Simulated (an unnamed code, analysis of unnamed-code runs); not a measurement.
## Formation energy and levels of the vacancy V_Mg in MgO (Fm-3m)

Aim: at which Fermi levels does V_Mg in MgO (Fm-3m) change its charge? The model is a cell of 54 host atoms with 1 Mg taken out.

Main program and level: unnamed code; place-levels on PBEsol runs: charge-transition levels and formation energies with image-charge correction and potential alignment at the atomic sites; PAW set soft_1.

The experiments to compare with:

For MgO, rocksalt (bulk crystal), “Electronic structure of alkaline earth and post-transition metal oxides” (2009, arxiv:0908.1581) quotes earlier work: band gap (literature experimental gap) 7.83 eV [Literature value based on experiment; other listed experimental values range from 7.7 to …].

### 1. Set-up

The cell holds 53 atoms: 26 Mg and 27 O. Cell: a = 8.941 Å, b = 8.941 Å, c = 8.941 Å, α = 60.0°, β = 60.0°, γ = 60.0°. It derives from MgO (space group Fm-3m). Nearest the centre at fractional (0.667, 0.667, 0.333): O28 at 2.11 Å, O32 at 2.11 Å, O44 at 2.11 Å, O34 at 2.11 Å, O50 at 2.11 Å, O46 at 2.11 Å, Mg45 at 2.98 Å, Mg47 at 2.98 Å.

Structure file:

```xyz
53
Lattice="0.0000 6.3223 6.3223 6.3223 0.0000 6.3223 6.3223 6.3223 0.0000" Properties=species:S:1:pos:R:3 pbc="T T T"
Mg    0.0000    0.0000    0.0000
O     2.1074    2.1074    2.1074
Mg    2.1074    2.1074    0.0000
O     4.2149    4.2149    2.1074
Mg    4.2149    4.2149    0.0000
O     6.3223    6.3223    2.1074
Mg    2.1074    0.0000    2.1074
O     4.2149    2.1074    4.2149
Mg    4.2149    2.1074    2.1074
O     6.3223    4.2149    4.2149
Mg    6.3223    4.2149    2.1074
O     8.4297    6.3223    4.2149
Mg    4.2149    0.0000    4.2149
O     6.3223    2.1074    6.3223
Mg    6.3223    2.1074    4.2149
O     8.4297    4.2149    6.3223
Mg    8.4297    4.2149    4.2149
O    10.5372    6.3223    6.3223
Mg    0.0000    2.1074    2.1074
O     2.1074    4.2149    4.2149
Mg    2.1074    4.2149    2.1074
O     4.2149    6.3223    4.2149
Mg    4.2149    6.3223    2.1074
O     6.3223    8.4297    4.2149
Mg    2.1074    2.1074    4.2149
O     4.2149    4.2149    6.3223
Mg    4.2149    4.2149    4.2149
O     6.3223    6.3223    6.3223
Mg    6.3223    6.3223    4.2149
O     8.4297    8.4297    6.3223
Mg    4.2149    2.1074    6.3223
O     6.3223    4.2149    8.4297
Mg    6.3223    4.2149    6.3223
O     8.4297    6.3223    8.4297
Mg    8.4297    6.3223    6.3223
O    10.5372    8.4297    8.4297
Mg    0.0000    4.2149    4.2149
O     2.1074    6.3223    6.3223
Mg    2.1074    6.3223    4.2149
O     4.2149    8.4297    6.3223
Mg    4.2149    8.4297    4.2149
O     6.3223   10.5372    6.3223
Mg    2.1074    4.2149    6.3223
O     4.2149    6.3223    8.4297
Mg    4.2149    6.3223    6.3223
O     6.3223    8.4297    8.4297
Mg    6.3223    8.4297    6.3223
O     8.4297   10.5372    8.4297
Mg    4.2149    4.2149    8.4297
O     6.3223    6.3223   10.5372
O     8.4297    8.4297   10.5372
Mg    8.4297    8.4297    8.4297
O    10.5372   10.5372   10.5372
```

The host's dielectric constants go in as inputs: 3.24 for the electrons alone, 10.37 with the ions, from a response run on this crystal (DFPT, PBEsol) at that run's own cell.

The cell's shortest repeat is 8.9 Å.

### 2. The runs of each charge state

Levels follow from differences of total energies between charge states, each relaxed by itself.

Each atom starts 0.05 Å or so off its site in a random direction: a symmetric start keeps its symmetry, and would miss off-centre moves and Jahn–Teller distortions. Forces are taken at the zone centre alone. The cell holds 1 electron more than the neutral one, with a uniform background that keeps it neutral on the whole. The electron count is odd, so at least one spin is unpaired; this run locks the moment at 1 μB.

The sampling was tested on the host first: at the k-points planned (1x1x1 Gamma-centred) its energy lies 0.048 eV an atom from the dense-mesh value, so the final energies take a denser sampling.

One of the inputs; charge, spin and start change from state to state.

The input, qm1_M1.relax_smeared/input.yaml:

```yaml
crystal:
  lattice:
    - [0.0, 2.10743285, 2.10743285]
    - [2.10743285, 0.0, 2.10743285]
    - [2.10743285, 2.10743285, 0.0]
  atoms:
    - { symbol: Mg, position: [0.0, 0.0, 0.0] }
    - { symbol: O, position: [0.5, 0.5, 0.5] }
  supercell: [3, 3, 3]
  defects: [{ vacancy: 50 }]
total_charge: -1
basis:
  ecutwfc: 420
  xc_grid: 2
hamiltonian:
  xc: pbesol
  pseudopotentials: { kind: paw, paw: { folder: soft_1 }, xc_functional: pbe }
kpoints:
  mp_grid: { grid: [1, 1, 1] }
magnetization:
  spin_polarized: true
  initial_magnetization: 1
  spin_locking: { lock_magnetization: hard }
scf:
  occupations: { method: fermi_dirac, width: 0.01 }
  max_iter: 80
output:
  forces: true
  charged_corrections: { epsilon: 3.24, static_epsilon: 10.37 }
relax:
  f_tol: 0.01
  max_steps: 80
  random_displacement: { amplitude: 0.05, seed: 5108 }
checkpoint:
  write: "../qm1_M1.relax_smeared.run"
  compress: false
  write_wavefunctions: true
  write_every: 100000
```

Started as:

```console
$ dft run input.yaml --threads 4 --pin off --max-ram 7536MiB --backend cpu --events-out ev --progress --plain --runs-dir out
```

Defect states can disperse in a cell of this size, so the energy is taken again at a 2×2×2 shifted mesh, on the relaxed structure.

The run of this state that the levels use, under PBEsol:

The input, qm1_M1.point/input.yaml:

```yaml
crystal:
  checkpoint: "../qm1_M1.relax_smeared.run"
  host: checkpoint
total_charge: -1
basis:
  ecutwfc: 420
  xc_grid: 2
hamiltonian:
  xc: pbesol
  pseudopotentials: { kind: paw, paw: { folder: soft_1 }, xc_functional: pbe }
kpoints:
  mp_grid: { grid: [2, 2, 2], shift: [0.5, 0.5, 0.5] }
magnetization:
  spin_polarized: true
  initial_magnetization: 1
  spin_locking: { lock_magnetization: hard }
scf:
  occupations: { method: fermi_dirac, width: 0.01 }
  max_iter: 80
output:
  forces: true
  eigenvalues: true
  charged_corrections:
    epsilon: 3.24
    static_epsilon: 10.37
    defect_position: [0.666667, 0.666667, 0.333333]
  eigenstates: { localisation: true }
  populations: true
  efg: {}
checkpoint:
  read: "../qm1_M1.relax_smeared.run"
  write: "../qm1_M1.point.run"
  compress: false
  write_wavefunctions: false
  write_every: 100000
```

Relaxations under PBEsol at the zone centre alone; times on 4 threads of Arm Neoverse N1, shared host:

| charge | moment (μB) | occupations | outcome | steps | largest displacement against the far atoms (Å) | time |
| --- | --- | --- | --- | --- | --- | --- |
| −1 | 1 | fermi-dirac | converged | 6 | 0.13 | 1.8 min |
| 0 | 0 | fermi-dirac | converged | 5 | 0.13 | 35 s |
| 0 | 2 | fermi-dirac | converged | 5 | 0.12 | 1.7 min |

Single points under PBEsol at a 2×2×2 shifted mesh; times on 4 threads of Arm Neoverse N1, shared host:

| charge | moment (μB) | occupations | outcome | time |
| --- | --- | --- | --- | --- |
| −1 | 1 | fermi-dirac | converged | 2.3 min |
| 0 | 0 | fermi-dirac | converged | 66 s |
| 0 | 2 | fermi-dirac | converged | 3.5 min |

Distances (Å) from the ideal centre to the nearest atoms after relaxation with PBEsol:

| charge | moment (μB) | 1. | 2. | 3. | 4. | 5. | 6. |
| --- | --- | --- | --- | --- | --- | --- | --- |
| −1 | 1 | O 2.23 | O 2.23 | O 2.23 | O 2.24 | O 2.24 | O 2.24 |
| 0 | 0 | O 2.23 | O 2.23 | O 2.23 | O 2.23 | O 2.23 | O 2.23 |
| 0 | 2 | O 2.23 | O 2.23 | O 2.23 | O 2.23 | O 2.23 | O 2.23 |

### 3. place-levels, PBEsol

A charged cell interacts with its images and the background, and its potential has another zero than the host's. place-levels removes the first by a point-charge model, screened by the static dielectric constant since the ions have relaxed around the charge, and the second by comparing potentials at atoms far from the defect.

The host is a run of the defect-free crystal in the same cutoffs, grids and k-points, so that basis and sampling errors cancel in part in the differences. The host is run in a cell of 2 atoms on a matching mesh. Its band edges are searched through the zone by a band path, so the gap is smaller than, or equal to, that on the mesh. Chemical potentials are energies per atom of Mg (hcp), run with the same functional and cutoff.

The input, levels.point.yaml:

```yaml
host:
  run: host.point.run
states: [qm1_M1.point.run, q0.point.run, q0_M2.point.run]
geometry_from:
  qm1_M1.point.run: qm1_M1.relax_smeared.run
  q0.point.run: q0.relax_smeared.run
  q0_M2.point.run: q0_M2.relax_smeared.run
chemical_potentials:
  Mg:
    energy: -1912.054729
    dataset: "<sha256 of the dataset>"
epsilon: 3.24
static_epsilon: 10.37
vertical:
  - { from: qm1_M1.point.run, to: qm1_M1.point_neutral.run }
```

Started as:

```console
$ dft place-levels levels.point.yaml -- --threads 4 --pin off --max-ram 7536MiB
```

Numbers of over 12 decimals in the logs are rounded to 6 here.

The log of the run:

```text
[... repeated set-up lines and file paths are left out, and long positions are rounded to six places ...]
(0/-1) 0.264 eV above the valence edge, 4.357 eV under the conduction edge
formation energy of charge 0: +8.540 eV with the Fermi level at the valence edge
formation energy of charge -1: +8.804 eV with the Fermi level at the valence edge
vertical -1 to 0: no energy, since no alignment is typed
  the change from vertical[0].from (qm1_M1.point.run) to vertical[0].to (qm1_M1.point_neutral.run): by its potential at epsilon 3.24 it stands at 0.667 0.667 0.333, with an rms radius of about 4.9 Å (2.9 2.9 2.9 Å across the planes of the cell's vectors); [...]
  edges by pbesol, gap 4.621 eV; the host is sampled to repeats of 17.88 Å
  the defect's cells are sampled to repeats of 17.88 Å, like sampling
  charge 0: +0.000 eV for its dipole among its images, +0.000 omitted
  states[2] (q0_M2.point.run): levels filled in part (TS 0.009 eV): its energy is of no whole electron's
  charge -1: -64919.8360 eV with its correction of +0.655 eV, at epsilon 10.37, aligned at sites: -0.4033 eV, mean over 21 atomic sites at or beyond 4.47 Å from the defect at [0.6667, 0.6667, 0.3333], with -0.000000 for the charge's moments and without [...]
  states[0] (qm1_M1.point.run): levels filled in part (TS 0.006 eV): its energy is of no whole electron's
  charge 0: states[1] (q0.point.run) stands 0.043 eV higher, with a moment of 0.00 μB against 2.00
  states[1] (q0.point.run): levels filled in part (TS 0.011 eV): its energy is of no whole electron's
  of states[2] (q0_M2.point.run): its alignment with the host at atomic sites is doubtful: the cell is too small to show whether the defect's potential has decayed: take a larger one
  of states[0] (qm1_M1.point.run): it parts from the run at its places by a charge that spreads by about 2.9 Å along one vector (1.3 Å or more is wide), by its potential at epsilon 3.24, taken for that of held ions (one typed too small widens it), where the [...]
  of states[1] (q0.point.run): its alignment with the host at atomic sites is doubtful: the cell is too small to show whether the defect's potential has decayed: take a larger one
  vertical[0].from (qm1_M1.point.run): levels filled in part (TS 0.006 eV): its energy is of no whole electron's
  of vertical[0].from (qm1_M1.point.run): it parts from the run at its places by a charge that spreads by about 2.9 Å along one vector (1.3 Å or more is wide), by its potential at epsilon 3.24, taken for that of held ions (one typed too small widens it), [...]
  vertical[0].to (qm1_M1.point_neutral.run): levels filled in part (TS 0.012 eV): its energy is of no whole electron's
```

Elapsed: 0.43 s, on 4 threads of Arm Neoverse N1, shared host.

Levels between the charges placed, in eV above the valence top:

|  | gap (eV) | (0/−1) |
| --- | --- | --- |
| PBEsol | 4.62 | 0.26 |

Corrections by state:

| charge | moment (μB) | image terms and alignment (eV) | band filling (eV) | ε used | over the lowest of its charge, as the program ranks them, band filling apart (eV) |
| --- | --- | --- | --- | --- | --- |
| 0 | 2.0 | 0.000 | - | - | 0.000 |
| −1 | 1.0 | 0.655 | - | 10.37 | 0.000 |
| 0 | 0.0 | 0.000 | - | - | 0.043 |

The charged structures listed were also run neutral, and place-levels reads from each pair, by the potential or the spins, how wide the charge is by which they differ; that can be the carrier of either run.

| charge | rms radius (Å) | spread where it is widest against the cell (Å) | wide from (Å) | reading |
| --- | --- | --- | --- | --- |
| −1 | 4.9 | 2.86 | 1.26 | wide |

The neutral runs of these pairs need not share the spin of the lowest neutral state, and very wide values only mean spread over the cell.

From the program's caveats on the states, each cut to its opening words:

- charge 0 (2 μB), −1 (1 μB), 0: its alignment with the host at atomic sites is doubtful: the cell is too small to show whether the defect's potential has decayed: take a larger one
- charge −1 (1 μB): it parts from the run at its places by a charge that spreads by about 2.9 Å along one vector (1.3 Å or more is wide), by its potential at epsilon 3.24, taken [...]

The host's formation energy from the elements is -2.764 eV per atom; it sets how far the chemical potentials can move.

Limit set by the element alone; other compounds of these elements are not counted. Chemical potentials from the elements' reference states: Mg 0.00 eV, O -5.53 eV. Formation energies (Mg-rich), with the Fermi level at the valence top and at the conduction bottom (gap 4.62 eV):

| charge | at valence top (eV) | at conduction bottom (eV) | correction included (eV) |
| --- | --- | --- | --- |
| 0 | 8.54 | 8.54 | 0.00 |
| −1 | 8.80 | 4.18 | 0.66 |

```csv
Fermi level (eV),lowest formation energy (eV)
0.00,8.54
0.42,8.38
0.84,7.96
1.26,7.54
1.68,7.13
2.10,6.71
2.52,6.28
2.94,5.86
3.36,5.44
3.78,5.02
4.20,4.60
4.62,4.18
```

Limit set by the element alone; other compounds of these elements are not counted. Chemical potentials from the elements' reference states: O 0.00 eV, Mg -5.53 eV. Formation energies (O-rich), with the Fermi level at the valence top and at the conduction bottom (gap 4.62 eV):

| charge | at valence top (eV) | at conduction bottom (eV) | correction included (eV) |
| --- | --- | --- | --- |
| 0 | 3.01 | 3.01 | 0.00 |
| −1 | 3.28 | -1.35 | 0.66 |

Fermi level (eV), lowest formation energy (eV) and a bar from the least value:
```
     0.00       3.01 ##############################
     0.42       2.86 #############################
     0.84       2.44 ##########################
     1.26       2.02 #######################
     1.68       1.60 ####################
     2.10       1.18 #################
     2.52       0.75 ##############
     2.94       0.33 ############
     3.36      -0.09 #########
     3.78      -0.51 ######
     4.20      -0.93 ###
     4.62      -1.35
```

### 4. Effect of the sampling

The relaxations' own energies give the levels at their sampling, for comparison.

The input, levels.relax_mesh.yaml:

```yaml
host:
  run: host.relax.run
states: [qm1_M1.relax_smeared.run, q0.relax_smeared.run, q0_M2.relax_smeared.run]
chemical_potentials:
  Mg:
    energy: -1912.054729
    dataset: "<sha256 of the dataset>"
```

Started as:

```console
$ dft place-levels levels.relax_mesh.yaml -- --threads 4 --pin off --max-ram 7536MiB
```

The log of the run:

```text
(0/-1) 0.409 eV above the valence edge, 4.164 eV under the conduction edge
formation energy of charge 0: +8.130 eV with the Fermi level at the valence edge
formation energy of charge -1: +8.540 eV with the Fermi level at the valence edge
  edges by pbesol, gap 4.573 eV; the host is sampled to repeats of 8.94 Å
[... the lines on each state left out ...]
```

The job ended after 0.17 s (4 threads).

Levels between neighbouring charges, in eV above the valence top:

|  | gap (eV) | (0/−1) |
| --- | --- | --- |
| the zone centre alone | 4.57 | 0.41 |
| a 2×2×2 shifted mesh | 4.62 | 0.26 |

Going from the zone centre alone to a 2×2×2 shifted mesh moves the levels that carry no band-filling term by up to 0.15 eV and formation energies against the elements by up to 0.41 eV.

### 5. Summary of results

| Quantity | Value |
| --- | --- |
| gap of the host | 4.62 eV (PBEsol) |
| level (0/minus 1) | 0.26 eV above the valence top |
| lowest of the charges placed, just above the valence top (0.02 eV) | 0 |
| lowest of the charges placed, just below the conduction bottom (0.02 eV) | −1 |
| lowest formation energy at mid-gap of the charges run, Mg-rich | 6.49 eV |
| lowest formation energy at mid-gap of the charges run, O-rich | 0.97 eV |

Of the charges placed (−1 and 0), the lowest changes at 0.26 eV (0/−1) above the valence top, in a gap of 4.62 eV. (0/−1) lies nearer to a band edge than the share of the finite-size correction in it (0.66 eV), and that correction holds for a localised charge alone. Charges above 0 and below −1 were not placed, so these runs say nothing of levels that involve them. States placed: 0 at 2 μB and 0 μB; −1 at 1 μB. Other spin states or structures, where not listed, weren't placed. Going from the zone centre alone to a 2×2×2 shifted mesh moves the levels that carry no band-filling term by up to 0.15 eV and formation energies against the elements by up to 0.41 eV. The program doubts the alignment of potentials for at least one state, a sign that the cell is small. Keep in mind: the images are only 8.9 Å apart; PBEsol makes the gap too small and tends to spread out bound carriers; where a gas molecule sets a chemical potential or the host's formation energy, its binding is uncorrected; force components of up to 0.19 eV/Å remain in a run at the final settings.

Computed beside measured:

```
                             quantity  measured           PBEsol
band gap (least gap of the host) (eV)      7.83  4.62 (-3.21 eV)
```

Measured values from arxiv:0908.1581 (2009).

Verdict: The band gap is off by -3.21 eV: a clear miss. Local and semilocal functionals usually give gaps below the measured ones. Zero-point and thermal motion shift the measured gap.

[Logs are printed without paths, hosts, clocks, repeated set-up lines and the standing remarks that a program may print on its own settings, such as how far it seeks lower states.]

[Hosts, paths, dates, database ids (printed as entryN), source tags and the programs' standing remarks are cut or masked in the printed files.]

[Where a table of states has a column of steps, it counts the stored structures, which are thinned; the runs took as many ionic steps or more.]

[A defect's name tells the site on which it was built; relaxed atoms can leave that site.]

[For some hosts the program warned that the k-mesh of the response run may be too coarse for force constants and the static dielectric constant; such warnings are not shown here.]
